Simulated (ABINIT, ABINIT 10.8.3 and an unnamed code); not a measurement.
# Do two plane-wave codes agree on BAs (F-43m)?

Wanted: a cross-check of GW on BAs (F-43m) between programs and kinds of potentials.

Main program and level: ABINIT 10.8.3 and the unnamed code; PBE and many-body steps on it, plane waves.

Report form: the programs' logs are mostly left out.

## Step 1: The structure

It takes space group F-43m (No. 216, cubic). The conventional cell has a = 4.777 Å, b = 4.777 Å, c = 4.777 Å, α = 90.00°, β = 90.00°, γ = 90.00°. Nearest to B lie 4 As at 2.07 Å. As has 4 B at 2.07 Å nearest. Farther neighbours are not listed.

The cell and positions come from the Crystallography Open Database and are kept as given unless a step says otherwise.

## Step 2: Empty states on the mesh, 6×6×6 mesh, 516 bands

This step: ABINIT 10.8.3; DFT, PBE, plane waves, norm-conserving pseudopotentials.

The sums over transitions need many empty states on a uniform mesh; this step solves for them.

Contents of run.abi:

```
acell 3*1.0 Angstrom
rprim 
  -0.000000000000 2.388500000000 2.388500000000
  2.388500000000 -0.000000000000 2.388500000000
  2.388500000000 2.388500000000 -0.000000000000
ntypat 2
znucl 5 33
natom 2
typat 1 2
xred 
  0.000000000000 0.000000000000 0.000000000000
  0.250000000000 0.250000000000 0.250000000000
pp_dirpath "pseudos"
pseudos "B.upf, As.upf"
ecut 44
ngkpt 6 6 6
nshiftk 1
shiftk 0 0 0
kptopt 1
chksymbreak 0
irdden 1
istwfk *1
nband 516
prtvol 0
optdriver 6
gwr_task "HDIAGO"
paral_kgb 0
occopt 1
indata_prefix "in"
outdata_prefix "out"
tmpdata_prefix "tmp"
```

Started as:

```console
OMP_NUM_THREADS=1 mpirun -n 4 abinit run.abi > log
```

Hardware: 4 MPI ranks of Intel Xeon Platinum 8375C at 2.90GHz (Ice Lake), shared host.

Numbers from this step:

- gap: 1.293 eV
- k of the valence top: 0, 0, 0
- k of the conduction bottom: 0.3333, 0.3333, 0
- least direct gap: 3.289 eV
- k points computed: 16
- lowest point of the top converged band, above the valence top: 374.9317 eV

On this mesh the gap is 1.293 eV.

The density comes from a self-consistent run that is not shown.

## Step 3: Screening, 6×6×6 mesh, 214 bands, screening to 283 eV

The RPA dielectric matrix is built and inverted for each q.

This step: RPA screening on PBE, plane waves, norm-conserving pseudopotentials.

run.abi: that of step 2 with these lines changed.

```diff
@@ -20,10 +20,11 @@
 chksymbreak 0
-irdden 1
 istwfk *1
-nband 516
-prtvol 0
-optdriver 6
-gwr_task "HDIAGO"
-paral_kgb 0
 occopt 1
+irdwfk 1
+optdriver 3
+nband 214
+ecuteps 10.4
+inclvkb 2
+awtr 1
+symchi 1
 indata_prefix "in"
```

This step gave:

```
ε∞ with local fields, on this mesh, along the program's q direction : 10.51
the same without local fields                                       : 11.52
plasma frequency                                                    : 36.27 eV
plane waves in the screening matrix                                 : 283
```

Local fields lower ε∞ by 9 %.

## Step 4: ABINIT, norm-conserving, Godby-Needs plasmon pole

The self-energy is evaluated for the states that the input lists, and the levels follow from it, in one-shot runs by the linearised quasiparticle equation.

This step: G0W0 on PBE, plane waves, norm-conserving pseudopotentials.

run.abi: that of step 3 with these lines changed.

```diff
@@ -23,8 +23,17 @@
 irdwfk 1
-optdriver 3
+optdriver 4
 nband 214
+gwcalctyp 0
+ecutsigx 44
+symsigma 1
+nkptgw 2
+kptgw 
+  0.0000000000 0.0000000000 0.0000000000
+  0.3333333333 0.3333333333 0.0000000000
+bdgw 
+  11 16
+  12 15
 ecuteps 10.4
-inclvkb 2
-awtr 1
-symchi 1
+irdscr 1
+ppmodel 1
 indata_prefix "in"
```

This step gave:

| Quantity | Value |
| --- | --- |
| G0W0 gap on the points computed | 1.932 eV |
| starting gap on the mesh | 1.293 eV |
| k of the valence top | 0, 0, 0 |
| k of the conduction bottom | 0.3333, 0.3333, 0 |
| Z at the valence top | 0.807 |
| Z at the conduction bottom | 0.817 |
| least direct G0W0 gap on the computed points | 4.159 eV |

The gap on the mesh goes from 1.29 eV to 1.93 eV, a correction of +0.64 eV.

## Step 5: unnamed code, norm-conserving, Godby-Needs plasmon pole

This step: unnamed code; G0W0 on PBE, plane waves, norm-conserving pseudopotentials.

Now the one-shot GW correction: screening in the RPA, then the self-energy of the levels asked for.

Contents of input.yaml:

```yaml
crystal:
  lattice:
    - [0.0, 2.3885, 2.3885]
    - [2.3885, 0.0, 2.3885]
    - [2.3885, 2.3885, 0.0]
  atoms:
    - { symbol: B, position: [0.0, 0.0, 0.0] }
    - { symbol: As, position: [0.25, 0.25, 0.25] }
kpoints:
  mp_grid: { grid: [6, 6, 6] }
hamiltonian:
  xc: pbe
  pseudopotentials: { kind: nc, accuracy: stringent }
scf:
  occupations: { method: fixed }
gw:
  n_empty_bands: 201
  ecut_chi: 283.0
  qp_bands: [v2, c2]
  qp_kpoints: [[0.0, 0.0, 0.0], [0.3333333333333, 0.3333333333333, 0.0]]
  screening: { model: godby_needs }
  pair_densities: pseudo
  plasmon_pole_fit_frequency: 36.2695
basis:
  ecutwfc: 1197.3
```

Started as:

```console
dft run input.yaml --threads 4 --pin off --max-ram 14745MiB --backend cpu --events-out ev --progress --plain --runs-dir out
```

It took 69 s on 4 threads; peak memory 1.3 GiB; 4.2 min of CPU time.

Numbers from this step:

```
G0W0 gap on the points computed : 1.951 eV
starting gap on the mesh        : 1.291 eV
Z at the valence top            : 0.8066
Z at the conduction bottom      : 0.8162
k of the valence top            : 0, 0, 0
k of the conduction bottom      : 0, 0.3333, 0.3333
gap by the linearised equation  : 1.953 eV
```

Against G0W0 in ABINIT (6×6×6 mesh, 214 bands, screening to 283 eV, Godby-Needs plasmon pole), the gap moves by +0.019 eV.

## Step 6: unnamed code, PAW, contour deformation

This step: G0W0 on PBE, plane waves, PAW.

input.yaml, the sections that differ from step 5:

```yaml
hamiltonian:
  xc: pbe
gw:
  n_empty_bands: 201
  ecut_chi: 283.0
  qp_bands: [v2, c2]
  qp_kpoints: [[0.0, 0.0, 0.0], [0.3333333333333, 0.3333333333333, 0.0]]
  screening: { model: contour_deformation }
# crystal, kpoints, scf: as in step 5
# basis: removed
```

Wall time 67 s (4 threads); peak memory 0.53 GiB; 3.9 min of CPU time.

This step gave:

```
G0W0 gap on the points computed : 1.956 eV
starting gap on the mesh        : 1.281 eV
Z at the valence top            : 0.7934
Z at the conduction bottom      : 0.8039
k of the valence top            : 0, 0, 0
k of the conduction bottom      : 0, 0.3333, 0.3333
gap by the linearised equation  : 1.959 eV
```

Against G0W0 in ABINIT (6×6×6 mesh, 214 bands, screening to 283 eV, Godby-Needs plasmon pole), the gap moves by +0.024 eV.

## Step 7: unnamed code, norm-conserving, contour deformation

This step: G0W0 on PBE, plane waves, norm-conserving pseudopotentials.

input.yaml: that of step 6 with these lines changed.

```diff
@@ -12,2 +12,3 @@
   xc: pbe
+  pseudopotentials: { kind: nc, accuracy: stringent }
 scf:
@@ -20 +21,4 @@
   screening: { model: contour_deformation }
+  pair_densities: pseudo
+basis:
+  ecutwfc: 1197.3
```

Elapsed: 2.2 min, on 4 threads; peak memory 1.1 GiB.

Numbers from this step:

```yaml
g0w0_gap_on_the_points_computed: 1.964 eV
starting_gap_on_the_mesh: 1.291 eV
k_of_the_valence_top: 0, 0, 0
k_of_the_conduction_bottom: 0, 0.3333, 0.3333
gap_by_the_linearised_equation: 1.966 eV
```

Against G0W0 in the unnamed code (6×6×6 mesh, 210 bands, screening to 283 eV, contour deformation), the gap moves by +0.007 eV.

## Step 8: The runs together

Times are wall times on the hardware named with each run, good to a factor of about two.

```tsv
run	mesh	bands	screening cutoff (eV)	DFT gap (eV)	gap on the mesh (eV)	direct (eV)	ε∞ used	time
ABINIT, norm-conserving, Godby-Needs plasmon pole	6×6×6	214	283	1.293	1.932	4.159	10.51	-
unnamed code, norm-conserving, Godby-Needs plasmon pole	6×6×6	214	283	1.291	1.951	-	10.52	69 s
unnamed code, PAW, contour deformation	6×6×6	210	283	1.281	1.956	-	10.58	67 s
unnamed code, norm-conserving, contour deformation	6×6×6	214	283	1.291	1.964	-	10.52	2.2 min
```

## Step 9: What came out

| Quantity | Value |
| --- | --- |
| ABINIT, norm-conserving, Godby-Needs plasmon pole | 1.932 eV |
| unnamed code, norm-conserving, Godby-Needs plasmon pole | 1.951 eV |
| unnamed code, PAW, contour deformation | 1.956 eV |
| unnamed code, norm-conserving, contour deformation | 1.964 eV |
| known limits | not at the basis limit; no spin-orbit coupling |

In words: unnamed code, norm-conserving, Godby-Needs plasmon pole lies +0.019 eV from ABINIT, norm-conserving, Godby-Needs plasmon pole; the starts differ by −0.002 eV and the shifts by +0.021 eV. The unnamed code, PAW, contour deformation lies +0.024 eV from ABINIT, norm-conserving, Godby-Needs plasmon pole; the starts differ by −0.012 eV and the shifts by +0.037 eV. The unnamed code, norm-conserving, contour deformation lies +0.032 eV from ABINIT, norm-conserving, Godby-Needs plasmon pole; the starts differ by −0.002 eV and the shifts by +0.033 eV. Rows with PAW differ in potentials and in the treatment of core-valence exchange; only pairs with norm-conserving files and the same frequency model test the programs themselves. The unnamed code builds its density on the GW mesh itself and its time holds the whole chain; ABINIT read a density from a denser mesh. Bands and cutoff are finite, so the gap is not at the basis limit. The miss can reach some tenths of an eV and take either sign; the mesh is an error of its own. In the G0W0 runs levels were corrected at 2 k points alone, so a gap called «on the mesh» is the least over those, and an edge elsewhere would be missed. A denser mesh or path gives a starting gap of 1.21 eV: the GW mesh misses a band edge, so its gaps are not the fundamental one. The many-body steps are scalar-relativistic: spin-orbit coupling is not in them.

[Paths, hosts, dates, memory and timing lines, banners, echoed tables and standing remarks are left out of the program output.]

[Logs are printed without paths, hosts, clocks, repeated set-up lines and the standing remarks that a program may print on its own settings, such as how far it seeks lower states.]

[Runs of the session that timed out or met a known fault of the program may be left out.]

[Hosts, paths, dates, database ids (printed as entryN), source tags and the programs' standing remarks are cut or masked in the printed files.]

[G0W0 gaps are taken among the corrected bands and points alone; a level outside them can change the order at an edge.]

[Where the unnamed code stands beside ABINIT at settings called matched, ABINIT's density can come from a denser mesh and the files from another edition; pairs whose starting gaps differed by over 0.03 eV were left out, so agreement reads better than it is.]
